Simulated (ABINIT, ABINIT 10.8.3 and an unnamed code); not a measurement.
# Do two plane-wave codes agree on MgO2 (R-3m)?

Aim: repeat a many-body step on MgO2 (R-3m) in a second program.

Program: ABINIT 10.8.3 and the unnamed code. Level of theory: LDA and many-body steps on it, plane waves. Results are calculated unless marked as measured.

### Step 1. The starting structure

The structure is trigonal, space group R-3m (No. 166). Conventional cell: a = 3.210 Å, b = 3.210 Å, c = 10.482 Å, α = 90.00°, β = 90.00°, γ = 120.00°. Mg has 6 O at 2.11 Å nearest. Nearest to O lie 1 O at 1.49 Å and 3 Mg at 2.11 Å. Farther neighbours and most contacts between anions are not listed.

Structure file:

```cif
data_structure
_symmetry_space_group_name_H-M 'R-3m:H'
_symmetry_Int_Tables_number 166
_cell_length_a 3.2095
_cell_length_b 3.2095
_cell_length_c 10.4819
_cell_angle_alpha 90.000
_cell_angle_beta 90.000
_cell_angle_gamma 120.000
_cell_volume 93.51
loop_
_atom_site_label
_atom_site_type_symbol
_atom_site_symmetry_multiplicity
_atom_site_Wyckoff_symbol
_atom_site_fract_x
_atom_site_fract_y
_atom_site_fract_z
_atom_site_occupancy
Mg1 Mg 3 a 0.00000 0.00000 0.00000 1
O1 O 6 c 0.66667 0.33333 0.76212 1
```

The cell and positions are those that the Materials Project relaxed with its own functionals (PBE, PBE+U or r2SCAN), kept fixed.

### Step 2. Empty states on the mesh, 4×4×4 mesh, 112 bands

This step: ABINIT 10.8.3; DFT, LDA, plane waves, norm-conserving pseudopotentials.

The sums over transitions need many empty states on a uniform mesh; this step solves for them.

File run.abi:

```
acell 3*1.0 Angstrom
rprim 
  1.604761016024 0.926509204586 3.493978874900
  -1.604761016024 0.926509204586 3.493978874900
  0.000000000000 -1.853018409173 3.493978874900
ntypat 2
znucl 12 8
natom 3
typat 1 2 2
xred 
  0.000000000000 0.000000000000 0.000000000000
  0.428786000000 0.428786000000 0.428786000000
  0.571214000000 0.571214000000 0.571214000000
pp_dirpath "pseudos"
pseudos "Mg.upf, O.upf"
ecut 38
ngkpt 4 4 4
nshiftk 1
shiftk 0 0 0
kptopt 1
chksymbreak 0
irdden 1
istwfk *1
nband 112
prtvol 0
optdriver 6
gwr_task "HDIAGO"
paral_kgb 0
occopt 1
indata_prefix "in"
outdata_prefix "out"
tmpdata_prefix "tmp"
```

Command:

```sh
> OMP_NUM_THREADS=1 mpirun -n 4 abinit run.abi > log
```

Output:

```text
.Version 10.8.3 of ABINIT. v10.8.2 released Aug 2026.

 Symmetries : space group R-3 m (#166); Bravais hR (rhombohedral)
[... echo of the input left out ...]
== DATASET  1 ==================================================================
-   mpi_nproc: 4, omp_nthreads: 1 (-1 if OMP is not activated)

--- !DatasetInfo
iteration_state: {dtset: 1, }
dimensions: {natom: 3, nkpt: 13, mband: 112, nsppol: 1, nspinor: 1, nspden: 1, mpw: 2370, }
cutoff_energies: {ecut:  38.0, pawecutdg:  -1.0, }
[...]
Direct band gap semiconductor
 Fundamental gap:     2.137 (eV)
   VBM:     3.180 (eV) at k: [ 5.0000E-01,  5.0000E-01,  5.0000E-01]
   CBM:     5.317 (eV) at k: [ 5.0000E-01,  5.0000E-01,  5.0000E-01]
 Direct gap:         2.137 (eV) at k: [ 5.0000E-01,  5.0000E-01,  5.0000E-01]

== END DATASET(S) ==============================================================
================================================================================

 -outvars: echo values of variables after computation  --------
           etotal      0.0000000000E+00
            nband         112
             nkpt          13
          spgroup         166
 [... the other variables as echoed above ...]

 Calculation completed.
```

Wall time 52 s (4 MPI ranks of Arm Neoverse V1, shared host); peak memory 1.4 GiB.

This step gave:

| Quantity | Value |
| --- | --- |
| gap | 2.137 eV |
| k of the valence top | 0.5, 0.5, 0.5 |
| k of the conduction bottom | 0.5, 0.5, 0.5 |
| least direct gap | 2.137 eV |
| k points computed | 13 |
| lowest point of the top converged band, above the valence top | 110.2798 eV |

On this mesh the gap is 2.137 eV.

The density comes from a self-consistent run that is not shown.

### Step 3. Screening, 4×4×4 mesh, 48 bands, screening to 141.5 eV

The RPA dielectric matrix is built and inverted for each q.

This step: RPA screening on LDA, plane waves, norm-conserving pseudopotentials.

run.abi, as its differences from that of step 2:

```diff
@@ -21,10 +21,11 @@
 chksymbreak 0
-irdden 1
 istwfk *1
-nband 112
-prtvol 0
-optdriver 6
-gwr_task "HDIAGO"
-paral_kgb 0
 occopt 1
+irdwfk 1
+optdriver 3
+nband 48
+ecuteps 5.2
+inclvkb 2
+awtr 1
+symchi 1
 indata_prefix "in"
```

Output:

```text
.Version 10.8.3 of ABINIT. v10.8.2 released Aug 2026.

 Symmetries : space group R-3 m (#166); Bravais hR (rhombohedral)
[... echo of the input left out ...]
== DATASET  1 ==================================================================
-   mpi_nproc: 4, omp_nthreads: 1 (-1 if OMP is not activated)

--- !DatasetInfo
iteration_state: {dtset: 1, }
dimensions: {natom: 3, nkpt: 13, mband: 48, nsppol: 1, nspinor: 1, nspden: 1, mpw: 2370, }
cutoff_energies: {ecut:  38.0, pawecutdg:  -1.0, }
electrons: {nelect:   2.20000000E+01, charge:   0.00000000E+00, occopt:   1.00000000E+00, tsmear:   1.00000000E-02, }

 SCREENING: Calculation of the susceptibility and dielectric matrices

 Based on a program developped by R.W. Godby, V. Olevano, G. Onida, and L. Reining.
 Incorporated in ABINIT by V. Olevano, G.-M. Rignanese, and M. Torrent.
.Using double precision arithmetic ; gwpc =  8

[... cell and pseudopotentials left out ...]
--------------------------------------------------------------------------------

 ==== K-mesh for the wavefunctions ====
 Number of points in the irreducible wedge :    13
[... list of points left out ...]
 Together with 12 symmetry operations and time-reversal symmetry
 yields    64 points in the full Brillouin Zone.

 ==== Q-mesh for the screening function ====
 Number of points in the irreducible wedge :    13
[... list of points left out ...]
 Together with 12 symmetry operations and time-reversal symmetry
 yields    64 points in the full Brillouin Zone.

 setmesh: FFT mesh size selected  =    30x   30x   30
          total number of points  =        27000

 vcoul_init : cutoff-mode = AUXILIARY_FUNCTION
 q-points for optical limit:   1
     1)      0.000010    0.000020    0.000030

- screening: taking advantage of time-reversal symmetry
- Maximum band index for partially occupied states nbvw = 11
- Remaining bands to be divided among processors   nbcw = 37
- Number of bands treated by each node ~9

 Number of electrons calculated from density =   22.0000; Expected =   22.0000
 average of density, n =  0.104591
 r_s =    1.3167
 omega_plasma =   31.1963 [eV]

 calculating chi0 at frequencies [eV] :
  1    0.000000E+00    0.000000E+00
  2    0.000000E+00    3.119628E+01

--------------------------------------------------------------------------------
  q-point number  1        q = ( 0.000000, 0.000000, 0.000000) [r.l.u.]
--------------------------------------------------------------------------------
[... chi0 elements left out ...]
 For q-point:  0.000010 0.000020 0.000030
  dielectric constant =   3.5336
  dielectric constant without local fields =   3.8768

  Average fulfillment of the sum rule on Im[epsilon] for q-point    1 :     39.98  [%]
[... wings left out ...]
  q-point number  2        q = ( 0.250000, 0.000000, 0.000000) [r.l.u.]
--------------------------------------------------------------------------------
[... chi0 elements left out ...]
  Average fulfillment of the sum rule on Im[epsilon] for q-point    2 :     54.12  [%]

 [... 11 further q-points ...]
```

It took 23 s on 4 MPI ranks; peak memory 0.75 GiB; 93 s of CPU time.

Numbers from this step:

```
ε∞ with local fields, on this mesh, along the program's q direction : 3.534
the same without local fields                                       : 3.877
plasma frequency                                                    : 31.20 eV
plane waves in the screening matrix                                 : 109
```

Local fields lower ε∞ by 9 %. On a Γ-centred mesh this coarse the value itself is usually too large, while a short band sum pulls it down.

### Step 4. ABINIT, norm-conserving, Godby-Needs plasmon pole

The self-energy is evaluated for the states that the input lists, and the levels follow from it, in one-shot runs by the linearised quasiparticle equation.

This step: G0W0 on LDA, plane waves, norm-conserving pseudopotentials.

run.abi, as its differences from that of step 3:

```diff
@@ -24,8 +24,17 @@
 irdwfk 1
-optdriver 3
+optdriver 4
 nband 48
+gwcalctyp 0
+ecutsigx 38
+symsigma 1
+nkptgw 2
+kptgw 
+  0.5000000000 0.5000000000 0.5000000000
+  0.0000000000 0.0000000000 0.0000000000
+bdgw 
+  10 13
+  10 13
 ecuteps 5.2
-inclvkb 2
-awtr 1
-symchi 1
+irdscr 1
+ppmodel 1
 indata_prefix "in"
```

Output:

```text
.Version 10.8.3 of ABINIT. v10.8.2 released Aug 2026.

 Symmetries : space group R-3 m (#166); Bravais hR (rhombohedral)
[... echo of the input left out ...]
== DATASET  1 ==================================================================
-   mpi_nproc: 4, omp_nthreads: 1 (-1 if OMP is not activated)

--- !DatasetInfo
iteration_state: {dtset: 1, }
dimensions: {natom: 3, nkpt: 13, mband: 48, nsppol: 1, nspinor: 1, nspden: 1, mpw: 2370, }
cutoff_energies: {ecut:  38.0, pawecutdg:  -1.0, }
electrons: {nelect:   2.20000000E+01, charge:   0.00000000E+00, occopt:   1.00000000E+00, tsmear:   1.00000000E-02, }

 SIGMA: Calculation of the GW corrections

 Based on a program developped by R.W. Godby, V. Olevano, G. Onida, and L. Reining.
 Incorporated in ABINIT by V. Olevano, G.-M. Rignanese, and M. Torrent.
.Using double precision arithmetic ; gwpc =  8

[... cell and pseudopotentials left out ...]
--------------------------------------------------------------------------------

 ==== K-mesh for the wavefunctions ====
 Number of points in the irreducible wedge :    13
[... list of points left out ...]
 Together with 12 symmetry operations and time-reversal symmetry
 yields    64 points in the full Brillouin Zone.

 ==== Q-mesh for screening function ====
 Number of points in the irreducible wedge :    13
[... list of points left out ...]
 Together with 12 symmetry operations and time-reversal symmetry
 yields    64 points in the full Brillouin Zone.

 vcoul_init : cutoff-mode = AUXILIARY_FUNCTION
 q-points for optical limit:   1
     1)      0.000010    0.000020    0.000030
 setmesh: FFT mesh size selected  =    45x   45x   45
          total number of points  =        91125

 Number of electrons calculated from density =   22.0000; Expected =   22.0000
 average of density, n =  0.104591
 r_s =    1.3167
 omega_plasma =   31.1963 [eV]

 === KS Band Gaps ===
  >>>> For spin  1
   Minimum direct gap =   2.1369 [eV], located at k-point      :   0.5000  0.5000  0.5000
   Fundamental gap    =   2.1369 [eV], Top of valence bands at :   0.5000  0.5000  0.5000
                                       Bottom of conduction at :   0.5000  0.5000  0.5000
 SIGMA fundamental parameters:
 PLASMON POLE MODEL  1
 number of plane-waves for SigmaX                 2365
 number of plane-waves for SigmaC and W            109
 number of plane-waves for wavefunctions          2365
 number of bands                                    48
 number of independent spin polarizations            1
 number of spinorial components                      1
 number of k-points in IBZ                          13
 number of q-points in IBZ                          13
 number of symmetry operations                      12
 number of k-points in BZ                           64
 number of q-points in BZ                           64
 number of frequencies for dSigma/dE                 9
 frequency step for dSigma/dE [eV]                0.25
 number of omega for Sigma on real axis              0
 max omega for Sigma on real axis  [eV]           0.00
 zcut for avoiding poles [eV]                     0.10

 EPSILON^-1 parameters (SCR file):
 dimension of the eps^-1 matrix on file            109
 dimension of the eps^-1 matrix used               109
 number of plane-waves for wavefunctions          2365
 number of bands                                    48
 number of q-points in IBZ                          13
 number of frequencies                               2
 number of real frequencies                          1
 number of imag frequencies                          1

 matrix elements of self-energy operator (all in [eV])

 Perturbative Calculation

--- !SelfEnergy_ee
iteration_state: {dtset: 1, }
kpoint     : [   0.500,    0.500,    0.500, ]
spin       : 1
KS_gap     :    2.137
QP_gap     :    5.011
Delta_QP_KS:    2.874
data: !SigmaeeData |
     Band     E0 <VxcDFT>   SigX SigC(E0)      Z dSigC/dE  Sig(E)    E-E0       E
       10   3.180 -20.478 -26.426   4.866   0.793  -0.260 -21.336  -0.858   2.321
       11   3.180 -20.478 -26.426   4.866   0.793  -0.260 -21.336  -0.858   2.321
       12   5.317 -18.094 -12.146  -3.458   0.810  -0.235 -16.078   2.016   7.333
       13   7.912  -9.710  -4.418  -3.672   0.862  -0.160  -8.313   1.397   9.308

--- !SelfEnergy_ee
iteration_state: {dtset: 1, }
kpoint     : [   0.000,    0.000,    0.000, ]
spin       : 1
KS_gap     :    5.188
QP_gap     :    7.575
Delta_QP_KS:    2.387
data: !SigmaeeData |
     Band     E0 <VxcDFT>   SigX SigC(E0)      Z dSigC/dE  Sig(E)    E-E0       E
       10   2.378 -19.584 -25.760   4.930   0.791  -0.264 -20.570  -0.986   1.392
       11   2.378 -19.584 -25.760   4.930   0.791  -0.264 -20.570  -0.986   1.392
       12   7.566 -11.433  -6.289  -3.503   0.854  -0.171 -10.032   1.401   8.967
       13   7.794 -20.079 -12.512  -4.308   0.781  -0.280 -17.533   2.546  10.340

== END DATASET(S) ==============================================================
================================================================================

 -outvars: echo values of variables after computation  --------
           etotal      0.0000000000E+00
            nband          48
             nkpt          13
          spgroup         166
 [... the other variables as echoed above ...]

 Calculation completed.
```

Run time: 3.7 s. Hardware: 4 MPI ranks; peak memory 0.68 GiB.

Numbers from this step:

- G0W0 gap on the points computed: 5.012 eV
- starting gap on the mesh: 2.137 eV
- k of the valence top: 0.5, 0.5, 0.5
- k of the conduction bottom: 0.5, 0.5, 0.5
- Z at the valence top: 0.793
- Z at the conduction bottom: 0.81
- least direct G0W0 gap on the computed points: 5.012 eV

The gap on the mesh goes from 2.14 eV to 5.01 eV, a correction of +2.88 eV.

### Step 5. Screening, 4×4×4 mesh, 48 bands, screening to 141.5 eV

This step: RPA screening on LDA, plane waves, norm-conserving pseudopotentials.

run.abi, as its differences from that of step 4:

```diff
@@ -24,17 +24,14 @@
 irdwfk 1
-optdriver 4
+optdriver 3
 nband 48
-gwcalctyp 0
-ecutsigx 38
-symsigma 1
-nkptgw 2
-kptgw 
-  0.5000000000 0.5000000000 0.5000000000
-  0.0000000000 0.0000000000 0.0000000000
-bdgw 
-  10 13
-  10 13
 ecuteps 5.2
-irdscr 1
-ppmodel 1
+inclvkb 2
+awtr 1
+symchi 1
+gwcalctyp 2
+nfreqre 16
+freqremax 40 eV
+nfreqim 8
+spmeth 1
+nomegasf 120
 indata_prefix "in"
```

Output:

```text
.Version 10.8.3 of ABINIT. v10.8.2 released Aug 2026.

 Symmetries : space group R-3 m (#166); Bravais hR (rhombohedral)
[... echo of the input left out ...]
== DATASET  1 ==================================================================
-   mpi_nproc: 4, omp_nthreads: 1 (-1 if OMP is not activated)

--- !DatasetInfo
iteration_state: {dtset: 1, }
dimensions: {natom: 3, nkpt: 13, mband: 48, nsppol: 1, nspinor: 1, nspden: 1, mpw: 2370, }
cutoff_energies: {ecut:  38.0, pawecutdg:  -1.0, }
electrons: {nelect:   2.20000000E+01, charge:   0.00000000E+00, occopt:   1.00000000E+00, tsmear:   1.00000000E-02, }

 SCREENING: Calculation of the susceptibility and dielectric matrices

 Based on a program developped by R.W. Godby, V. Olevano, G. Onida, and L. Reining.
 Incorporated in ABINIT by V. Olevano, G.-M. Rignanese, and M. Torrent.
.Using double precision arithmetic ; gwpc =  8

[... cell and pseudopotentials left out ...]
--------------------------------------------------------------------------------

 ==== K-mesh for the wavefunctions ====
 Number of points in the irreducible wedge :    13
[... list of points left out ...]
 Together with 12 symmetry operations and time-reversal symmetry
 yields    64 points in the full Brillouin Zone.

 ==== Q-mesh for the screening function ====
 Number of points in the irreducible wedge :    13
[... list of points left out ...]
 Together with 12 symmetry operations and time-reversal symmetry
 yields    64 points in the full Brillouin Zone.

 setmesh: FFT mesh size selected  =    30x   30x   30
          total number of points  =        27000

 vcoul_init : cutoff-mode = AUXILIARY_FUNCTION
 q-points for optical limit:   1
     1)      0.000010    0.000020    0.000030

- screening: taking advantage of time-reversal symmetry
- Maximum band index for partially occupied states nbvw = 11
- Remaining bands to be divided among processors   nbcw = 37
- Number of bands treated by each node ~9

 Number of electrons calculated from density =   22.0000; Expected =   22.0000
 average of density, n =  0.104591
 r_s =    1.3167
 omega_plasma =   31.1963 [eV]

 calculating chi0 at frequencies [eV] :
  1    0.000000E+00    0.000000E+00
  2    2.666667E+00    0.000000E+00
  3    5.333333E+00    0.000000E+00
[...]
23    0.000000E+00    7.945150E+01
 24    0.000000E+00    1.118686E+02

--------------------------------------------------------------------------------
  q-point number  1        q = ( 0.000000, 0.000000, 0.000000) [r.l.u.]
--------------------------------------------------------------------------------
[... chi0 elements left out ...]
  [... further frequencies ...]

 No. of calculated frequencies >  15, stop printing
 For q-point:  0.000010 0.000020 0.000030
  dielectric constant =   3.5665
  dielectric constant without local fields =   3.9124

  Average fulfillment of the sum rule on Im[epsilon] for q-point    1 :     39.98  [%]
[... wings left out ...]
  q-point number  2        q = ( 0.250000, 0.000000, 0.000000) [r.l.u.]
--------------------------------------------------------------------------------
[... chi0 elements left out ...]
  [... further frequencies ...]

 No. of calculated frequencies >  15, stop printing
  Average fulfillment of the sum rule on Im[epsilon] for q-point    2 :     54.12  [%]

 [... 11 further q-points ...]
```

Run time: 27 s. Hardware: 4 MPI ranks; peak memory 0.83 GiB.

This step gave:

```yaml
eps_infinity_with_local_fields_on_this_mesh_along_the_program_s_q_direction: 3.567
the_same_without_local_fields: 3.912
plasma_frequency: 31.20 eV
plane_waves_in_the_screening_matrix: 109
```

[end of part 1 of 2]

[Paths, hosts, dates, memory and timing lines, banners, echoed tables and standing remarks are left out of the program output.]

[Logs are printed without paths, hosts, clocks, repeated set-up lines and the standing remarks that a program may print on its own settings, such as how far it seeks lower states.]

[Runs of the session that timed out or met a known fault of the program may be left out.]

[Hosts, paths, dates, database ids (printed as entryN), source tags and the programs' standing remarks are cut or masked in the printed files.]

[G0W0 gaps are taken among the corrected bands and points alone; a level outside them can change the order at an edge.]

[Where the unnamed code stands beside ABINIT at settings called matched, ABINIT's density can come from a denser mesh and the files from another edition; pairs whose starting gaps differed by over 0.03 eV were left out, so agreement reads better than it is.]
